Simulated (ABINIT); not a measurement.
# TlBr (Fm-3m): one start, several treatments of the self-energy, part 2 of 2

How much does the gap of TlBr (Fm-3m) depend on the approximation to the self-energy?

ABINIT 10.8.3; LDA and many-body steps on it, plane waves. Known limits of the many-body steps: not at the basis limit; exchange with frozen shells missing; no spin-orbit coupling.

So far. Step 5 (G0W0, Hybertsen-Louie plasmon pole): Against G0W0 in ABINIT (4×4×4 mesh, 113 bands, screening to 152.4 eV, Godby-Needs plasmon pole), the gap moves by +0.073 eV. Step 6 (G0W0, von der Linden-Horsch plasmon pole): Against G0W0 in ABINIT (4×4×4 mesh, 113 bands, screening to 152.4 eV, Godby-Needs plasmon pole), the gap moves by +0.061 eV.

## (7) G0W0, Engel-Farid plasmon pole

Level of this step: G0W0 on LDA, plane waves, norm-conserving pseudopotentials (ABINIT).

run.abi

```
acell 3*1.0 Angstrom
rprim 
  0.000000000000 3.342041763500 3.342041763500
  3.342041763500 -0.000000000000 3.342041763500
  3.342041763500 3.342041763500 0.000000000000
ntypat 2
znucl 81 35
natom 2
typat 1 2
xred 
  0.000000000000 0.000000000000 0.000000000000
  0.500000000000 0.500000000000 0.500000000000
pp_dirpath "pseudos"
pseudos "Tl.upf, Br.upf"
ecut 27
ngkpt 4 4 4
nshiftk 1
shiftk 0 0 0
kptopt 1
chksymbreak 0
istwfk *1
occopt 1
irdwfk 1
optdriver 4
nband 113
gwcalctyp 0
ecutsigx 27
symsigma 1
nkptgw 2
kptgw 
  0.5000000000 0.0000000000 0.0000000000
  0.0000000000 0.0000000000 0.0000000000
bdgw 
  8 13
  8 13
ecuteps 5.6
irdscr 1
ppmodel 4
indata_prefix "in"
outdata_prefix "out"
tmpdata_prefix "tmp"
```

Launch:

```console
OMP_NUM_THREADS=1 mpirun -n 4 abinit run.abi > log
```

The log of the run:

```text
.Version 10.8.3 of ABINIT. v10.8.2 released Aug 2026.

 Symmetries : space group Fm -3 m (#225); Bravais cF (face-center cubic)
[... echo of the input left out ...]
== DATASET  1 ==================================================================
-   mpi_nproc: 4, omp_nthreads: 1 (-1 if OMP is not activated)

--- !DatasetInfo
iteration_state: {dtset: 1, }
dimensions: {natom: 2, nkpt: 8, mband: 113, nsppol: 1, nspinor: 1, nspden: 1, mpw: 3389, }
cutoff_energies: {ecut:  27.0, pawecutdg:  -1.0, }
[...]
Band     E0 <VxcDFT>   SigX SigC(E0)      Z dSigC/dE  Sig(E)    E-E0       E
[...]
12   6.931 -10.130  -6.056  -3.313   0.802  -0.247  -9.520   0.610   7.541
       13   6.931 -10.130  -6.056  -3.313   0.802  -0.247  -9.520   0.610   7.541

== END DATASET(S) ==============================================================
================================================================================

 -outvars: echo values of variables after computation  --------
           etotal      0.0000000000E+00
            nband         113
             nkpt           8
          spgroup         225
 [... the other variables as echoed above ...]

 Calculation completed.
```

Run time: 9.6 s. Hardware: 4 MPI ranks of Arm Neoverse V1, shared host; peak memory 1 GiB; 38 s of CPU time.

This step gave:

- G0W0 gap on the points computed: 3.400 eV
- starting gap on the mesh: 1.960 eV
- k of the valence top: 0.5, 0, 0
- k of the conduction bottom: 0.5, 0, 0
- least direct G0W0 gap on the computed points: 3.400 eV

Against G0W0 in ABINIT (4×4×4 mesh, 113 bands, screening to 152.4 eV, Godby-Needs plasmon pole), the gap moves by +0.080 eV.

## (8) One-shot Hartree-Fock

This step: one-shot Hartree-Fock on LDA, plane waves, norm-conserving pseudopotentials.

Changes to run.abi since step 7:

```diff
@@ -24,4 +24,4 @@
 optdriver 4
-nband 113
-gwcalctyp 0
+nband 14
+gwcalctyp 5
 ecutsigx 27
@@ -35,5 +35,4 @@
   8 13
-ecuteps 5.6
-irdscr 1
-ppmodel 4
+ixc_sigma 40
+fftgw 31
 indata_prefix "in"
```

The log of the run:

```text
.Version 10.8.3 of ABINIT. v10.8.2 released Aug 2026.

 Symmetries : space group Fm -3 m (#225); Bravais cF (face-center cubic)
[... echo of the input left out ...]
== DATASET  1 ==================================================================
-   mpi_nproc: 4, omp_nthreads: 1 (-1 if OMP is not activated)

--- !DatasetInfo
iteration_state: {dtset: 1, }
dimensions: {natom: 2, nkpt: 8, mband: 14, nsppol: 1, nspinor: 1, nspden: 1, mpw: 3389, }
cutoff_energies: {ecut:  27.0, pawecutdg:  -1.0, }
[...]
Band     E0 <VxcDFT>   SigX SigC(E0)      Z dSigC/dE  Sig(E)    E-E0       E
[...]
12   6.931 -10.130  -6.056   0.000   1.000   0.000  -6.056   4.074  11.005
       13   6.931 -10.130  -6.056   0.000   1.000   0.000  -6.056   4.074  11.005

== END DATASET(S) ==============================================================
================================================================================

 -outvars: echo values of variables after computation  --------
           etotal      0.0000000000E+00
            nband          14
             nkpt           8
          spgroup         225
 [... the other variables as echoed above ...]

 Calculation completed.
```

Run time: 3.1 s. Hardware: 4 MPI ranks; peak memory 0.28 GiB.

Numbers from this step:

| Property | Result |
| --- | --- |
| quasiparticle gap on the points computed | 7.654 eV |
| starting gap on the mesh | 1.960 eV |
| k of the valence top | 0.5, 0, 0 |
| k of the conduction bottom | 0.5, 0, 0 |
| least direct quasiparticle gap on the computed points | 7.654 eV |

Against G0W0 in ABINIT (4×4×4 mesh, 113 bands, screening to 152.4 eV, Godby-Needs plasmon pole), the gap moves by +4.334 eV.

## (9) Screening, 4×4×4 mesh, 113 bands, screening to 152.4 eV

This step: RPA screening on LDA, plane waves, norm-conserving pseudopotentials.

Changes to run.abi since step 8:

```diff
@@ -23,16 +23,14 @@
 irdwfk 1
-optdriver 4
-nband 14
-gwcalctyp 5
-ecutsigx 27
-symsigma 1
-nkptgw 2
-kptgw 
-  0.5000000000 0.0000000000 0.0000000000
-  0.0000000000 0.0000000000 0.0000000000
-bdgw 
-  8 13
-  8 13
-ixc_sigma 40
-fftgw 31
+optdriver 3
+nband 113
+ecuteps 5.6
+inclvkb 2
+awtr 1
+symchi 1
+gwcalctyp 2
+nfreqre 16
+freqremax 40 eV
+nfreqim 8
+spmeth 1
+nomegasf 120
 indata_prefix "in"
```

The log of the run:

```text
.Version 10.8.3 of ABINIT. v10.8.2 released Aug 2026.

 Symmetries : space group Fm -3 m (#225); Bravais cF (face-center cubic)
[... echo of the input left out ...]
== DATASET  1 ==================================================================
-   mpi_nproc: 4, omp_nthreads: 1 (-1 if OMP is not activated)

--- !DatasetInfo
iteration_state: {dtset: 1, }
dimensions: {natom: 2, nkpt: 8, mband: 113, nsppol: 1, nspinor: 1, nspden: 1, mpw: 3389, }
cutoff_energies: {ecut:  27.0, pawecutdg:  -1.0, }
electrons: {nelect:   2.00000000E+01, charge:   0.00000000E+00, occopt:   1.00000000E+00, tsmear:   1.00000000E-02, }

 SCREENING: Calculation of the susceptibility and dielectric matrices

 Based on a program developped by R.W. Godby, V. Olevano, G. Onida, and L. Reining.
 Incorporated in ABINIT by V. Olevano, G.-M. Rignanese, and M. Torrent.
.Using double precision arithmetic ; gwpc =  8

[... cell and pseudopotentials left out ...]
--------------------------------------------------------------------------------

 ==== K-mesh for the wavefunctions ====
 Number of points in the irreducible wedge :     8
[... list of points left out ...]
 Together with 48 symmetry operations and time-reversal symmetry
 yields    64 points in the full Brillouin Zone.

 ==== Q-mesh for the screening function ====
 Number of points in the irreducible wedge :     8
[... list of points left out ...]
 Together with 48 symmetry operations and time-reversal symmetry
 yields    64 points in the full Brillouin Zone.

 setmesh: FFT mesh size selected  =    32x   32x   32
          total number of points  =        32768

 vcoul_init : cutoff-mode = AUXILIARY_FUNCTION
 q-points for optical limit:   1
     1)      0.000010    0.000020    0.000030

- screening: taking advantage of time-reversal symmetry
- Maximum band index for partially occupied states nbvw = 10
- Remaining bands to be divided among processors   nbcw = 103
- Number of bands treated by each node ~25

 Number of electrons calculated from density =   20.0000; Expected =   20.0000
 average of density, n =  0.039698
 r_s =    1.8185
 omega_plasma =   19.2194 [eV]

 calculating chi0 at frequencies [eV] :
  1    0.000000E+00    0.000000E+00
  2    2.666667E+00    0.000000E+00
  3    5.333333E+00    0.000000E+00
[...]
23    0.000000E+00    4.894843E+01
 24    0.000000E+00    6.891992E+01

--------------------------------------------------------------------------------
  q-point number  1        q = ( 0.000000, 0.000000, 0.000000) [r.l.u.]
--------------------------------------------------------------------------------
[... chi0 elements left out ...]
  [... further frequencies ...]

 No. of calculated frequencies >  15, stop printing
 For q-point:  0.000010 0.000020 0.000030
  dielectric constant =   5.2152
  dielectric constant without local fields =   6.3287

  Average fulfillment of the sum rule on Im[epsilon] for q-point    1 :     91.89  [%]
[... wings left out ...]
  q-point number  2        q = ( 0.250000, 0.000000, 0.000000) [r.l.u.]
--------------------------------------------------------------------------------
[... chi0 elements left out ...]
  [... further frequencies ...]

 No. of calculated frequencies >  15, stop printing
  Average fulfillment of the sum rule on Im[epsilon] for q-point    2 :    118.77  [%]

 [... 6 further q-points ...]
```

It took 84 s on 4 MPI ranks; peak memory 1.5 GiB.

Numbers from this step:

```yaml
eps_infinity_with_local_fields_on_this_mesh_along_the_program_s_q_direction: 5.215
the_same_without_local_fields: 6.329
plasma_frequency: 19.22 eV
plane_waves_in_the_screening_matrix: 331
```

## (10) G0W0, contour deformation

This step: G0W0 on LDA, plane waves, norm-conserving pseudopotentials.

Changes to run.abi since step 9:

```diff
@@ -23,14 +23,16 @@
 irdwfk 1
-optdriver 3
+optdriver 4
 nband 113
+gwcalctyp 2
+ecutsigx 27
+symsigma 1
+nkptgw 2
+kptgw 
+  0.5000000000 0.0000000000 0.0000000000
+  0.0000000000 0.0000000000 0.0000000000
+bdgw 
+  8 13
+  8 13
 ecuteps 5.6
-inclvkb 2
-awtr 1
-symchi 1
-gwcalctyp 2
-nfreqre 16
-freqremax 40 eV
-nfreqim 8
-spmeth 1
-nomegasf 120
+irdscr 1
 indata_prefix "in"
```

The log of the run:

```text
.Version 10.8.3 of ABINIT. v10.8.2 released Aug 2026.

 Symmetries : space group Fm -3 m (#225); Bravais cF (face-center cubic)
[... echo of the input left out ...]
== DATASET  1 ==================================================================
-   mpi_nproc: 4, omp_nthreads: 1 (-1 if OMP is not activated)

--- !DatasetInfo
iteration_state: {dtset: 1, }
dimensions: {natom: 2, nkpt: 8, mband: 113, nsppol: 1, nspinor: 1, nspden: 1, mpw: 3389, }
cutoff_energies: {ecut:  27.0, pawecutdg:  -1.0, }
[...]
Band     E0 <VxcDFT>   SigX SigC(E0)      Z dSigC/dE  Sig(E)    E-E0       E
[...]
13   6.931 -10.130  -6.056  -3.279   0.734  -0.363  -9.547   0.583   7.514
       13   0.000   0.000   0.000  -0.038   0.000   0.000  -0.028  -0.028  -0.028

== END DATASET(S) ==============================================================
================================================================================

 -outvars: echo values of variables after computation  --------
           etotal      0.0000000000E+00
            nband         113
             nkpt           8
          spgroup         225
 [... the other variables as echoed above ...]

 Calculation completed.
```

Elapsed: 14 s, on 4 MPI ranks; peak memory 1.6 GiB; 54 s of CPU time.

Numbers from this step:

* G0W0 gap on the points computed: 3.37 eV
* starting gap on the mesh: 1.960 eV
* k of the valence top: 0.5, 0, 0
* k of the conduction bottom: 0.5, 0, 0
* least direct G0W0 gap on the computed points: 3.37 eV

Against G0W0 in ABINIT (4×4×4 mesh, 113 bands, screening to 152.4 eV, Godby-Needs plasmon pole), the gap moves by +0.050 eV.

## (11) Screening, 4×4×4 mesh, 113 bands, screening to 152.4 eV

This step: RPA screening on LDA, plane waves, norm-conserving pseudopotentials.

Changes to run.abi since step 10:

```diff
@@ -23,16 +23,11 @@
 irdwfk 1
-optdriver 4
+optdriver 3
 nband 113
-gwcalctyp 2
-ecutsigx 27
-symsigma 1
-nkptgw 2
-kptgw 
-  0.5000000000 0.0000000000 0.0000000000
-  0.0000000000 0.0000000000 0.0000000000
-bdgw 
-  8 13
-  8 13
 ecuteps 5.6
-irdscr 1
+inclvkb 2
+awtr 1
+symchi 1
+gwcalctyp 1
+nfreqre 0
+nfreqim 16
 indata_prefix "in"
```

The log of the run:

```text
.Version 10.8.3 of ABINIT. v10.8.2 released Aug 2026.

 Symmetries : space group Fm -3 m (#225); Bravais cF (face-center cubic)
[... echo of the input left out ...]
== DATASET  1 ==================================================================
-   mpi_nproc: 4, omp_nthreads: 1 (-1 if OMP is not activated)

--- !DatasetInfo
iteration_state: {dtset: 1, }
dimensions: {natom: 2, nkpt: 8, mband: 113, nsppol: 1, nspinor: 1, nspden: 1, mpw: 3389, }
cutoff_energies: {ecut:  27.0, pawecutdg:  -1.0, }
[...]
No. of calculated frequencies >  15, stop printing
 For q-point:  0.000010 0.000020 0.000030
  dielectric constant =   5.1720
  dielectric constant without local fields =   6.2765

  Average fulfillment of the sum rule on Im[epsilon] for q-point    1 :     91.87  [%]
[... wings left out ...]
  q-point number  2        q = ( 0.250000, 0.000000, 0.000000) [r.l.u.]
--------------------------------------------------------------------------------
[... chi0 elements left out ...]
  [... further frequencies ...]

 No. of calculated frequencies >  15, stop printing
  Average fulfillment of the sum rule on Im[epsilon] for q-point    2 :    118.76  [%]

 [... 6 further q-points ...]
```

Elapsed: 2.3 min, on 4 MPI ranks; peak memory 1.1 GiB.

This step gave:

```
ε∞ with local fields, on this mesh, along the program's q direction : 5.172
the same without local fields                                       : 6.277
plasma frequency                                                    : 19.22 eV
plane waves in the screening matrix                                 : 331
```

## (12) G0W0, analytic continuation

This step: G0W0 on LDA, plane waves, norm-conserving pseudopotentials.

Changes to run.abi since step 11:

```diff
@@ -23,11 +23,18 @@
 irdwfk 1
-optdriver 3
+optdriver 4
 nband 113
+gwcalctyp 1
+ecutsigx 27
+symsigma 1
+nkptgw 2
+kptgw 
+  0.5000000000 0.0000000000 0.0000000000
+  0.0000000000 0.0000000000 0.0000000000
+bdgw 
+  8 13
+  8 13
 ecuteps 5.6
-inclvkb 2
-awtr 1
-symchi 1
-gwcalctyp 1
-nfreqre 0
-nfreqim 16
+irdscr 1
+nomegasi 12
+omegasimax 25 eV
 indata_prefix "in"
```

The log of the run:

```text
.Version 10.8.3 of ABINIT. v10.8.2 released Aug 2026.

 Symmetries : space group Fm -3 m (#225); Bravais cF (face-center cubic)
[... echo of the input left out ...]
== DATASET  1 ==================================================================
-   mpi_nproc: 4, omp_nthreads: 1 (-1 if OMP is not activated)

--- !DatasetInfo
iteration_state: {dtset: 1, }
dimensions: {natom: 2, nkpt: 8, mband: 113, nsppol: 1, nspinor: 1, nspden: 1, mpw: 3389, }
cutoff_energies: {ecut:  27.0, pawecutdg:  -1.0, }
[...]
Band     E0 <VxcDFT>   SigX SigC(E0)      Z dSigC/dE  Sig(E)    E-E0       E
[...]
13   5.064 -10.130  -6.056  -3.175   0.792  -0.261  -9.425   0.705   5.769
       13   0.000   0.000   0.000  -0.087  -0.026  -0.041  -0.094  -0.094  -0.094

== END DATASET(S) ==============================================================
================================================================================

 -outvars: echo values of variables after computation  --------
           etotal      0.0000000000E+00
            nband         113
             nkpt           8
          spgroup         225
 [... the other variables as echoed above ...]

 Calculation completed.
```

Run time: 18 s. Hardware: 4 MPI ranks; peak memory 1.5 GiB; 73 s of CPU time.

Numbers from this step:

```yaml
g0w0_gap_on_the_points_computed: 3.354 eV
starting_gap_on_the_mesh: 1.960 eV
k_of_the_valence_top: 0.5, 0, 0
k_of_the_conduction_bottom: 0.5, 0, 0
least_direct_g0w0_gap_on_the_computed_points: 3.354 eV
```

Against G0W0 in ABINIT (4×4×4 mesh, 113 bands, screening to 152.4 eV, Godby-Needs plasmon pole), the gap moves by +0.034 eV.

## (13) Side by side

Times are wall times on 4 MPI ranks of Arm Neoverse V1, shared host, good to a factor of about two. A run's time includes the screening step that it read.

```
                                     run   mesh  bands  screening cutoff (eV)  DFT gap (eV)  gap on the mesh (eV)  direct (eV)  ε∞ used     time
          G0W0, Godby-Needs plasmon pole  4×4×4    113                  152.4         1.960                 3.320        3.320     5.17     60 s
      G0W0, Hybertsen-Louie plasmon pole  4×4×4    113                  152.4         1.960                 3.393        3.393     5.17     60 s
G0W0, von der Linden-Horsch plasmon pole  4×4×4    113                  152.4         1.960                 3.381        3.381     5.17     48 s
          G0W0, Engel-Farid plasmon pole  4×4×4    113                  152.4         1.960                 3.400        3.400     5.17     48 s
                   one-shot Hartree-Fock  4×4×4      -                      -         1.960                 7.654        7.654        -    3.1 s
               G0W0, contour deformation  4×4×4    113                  152.4         1.960                 3.370        3.370     5.22     97 s
             G0W0, analytic continuation  4×4×4    113                  152.4         1.960                 3.354        3.354     5.17  2.6 min
```

## (14) Outcome

```
G0W0, Godby-Needs plasmon pole           : 3.320 eV
G0W0, Hybertsen-Louie plasmon pole       : 3.393 eV
G0W0, von der Linden-Horsch plasmon pole : 3.381 eV
G0W0, Engel-Farid plasmon pole           : 3.400 eV
one-shot Hartree-Fock                    : 7.654 eV
G0W0, contour deformation                : 3.370 eV
G0W0, analytic continuation              : 3.354 eV
known limits                             : not at the basis limit; exchange with frozen shells missing; no spin-orbit coupling
```

In words: G0W0, Hybertsen-Louie plasmon pole: +0.073 eV against G0W0, Godby-Needs plasmon pole. G0W0, von der Linden-Horsch plasmon pole: +0.061 eV against G0W0, Godby-Needs plasmon pole. G0W0, Engel-Farid plasmon pole: +0.080 eV against G0W0, Godby-Needs plasmon pole. One-shot Hartree-Fock: +4.334 eV against G0W0, Godby-Needs plasmon pole. G0W0, contour deformation: +0.050 eV against G0W0, Godby-Needs plasmon pole. G0W0, analytic continuation: +0.034 eV against G0W0, Godby-Needs plasmon pole. Bare exchange alone opens the gap to 7.65 eV; against G0W0, correlation takes back 4.33 eV. Bands and cutoff are finite, so the gap is not at the basis limit. The miss can reach some tenths of an eV and take either sign; the mesh is an error of its own. In the G0W0 runs levels were corrected at 2 k points alone, so a gap called «on the mesh» is the least over those, and an edge elsewhere would be missed. Where an edge is built on 6p states of lead, bismuth or thallium, scalar-relativistic gaps usually stand too wide, by a few tenths to over one eV. The norm-conserving file of at least one element keeps a d shell over frozen s and p shells of the same row. Exchange with those shells is missing from the self-energy, an error of 0.3 to 0.9 eV in cases checked, whose sign depends on which edge lies on those atoms. The many-body steps are scalar-relativistic: spin-orbit coupling is not in them.

[Paths, hosts, dates, memory and timing lines, banners, echoed tables and standing remarks are left out of the program output.]

[Logs are printed without paths, hosts, clocks, repeated set-up lines and the standing remarks that a program may print on its own settings, such as how far it seeks lower states.]

[Runs of the session that timed out or met a known fault of the program may be left out.]

[Hosts, paths, dates, database ids (printed as entryN), source tags and the programs' standing remarks are cut or masked in the printed files.]

[G0W0 gaps are taken among the corrected bands and points alone; a level outside them can change the order at an edge.]

[Where the unnamed code stands beside ABINIT at settings called matched, ABINIT's density can come from a denser mesh and the files from another edition; pairs whose starting gaps differed by over 0.03 eV were left out, so agreement reads better than it is.]
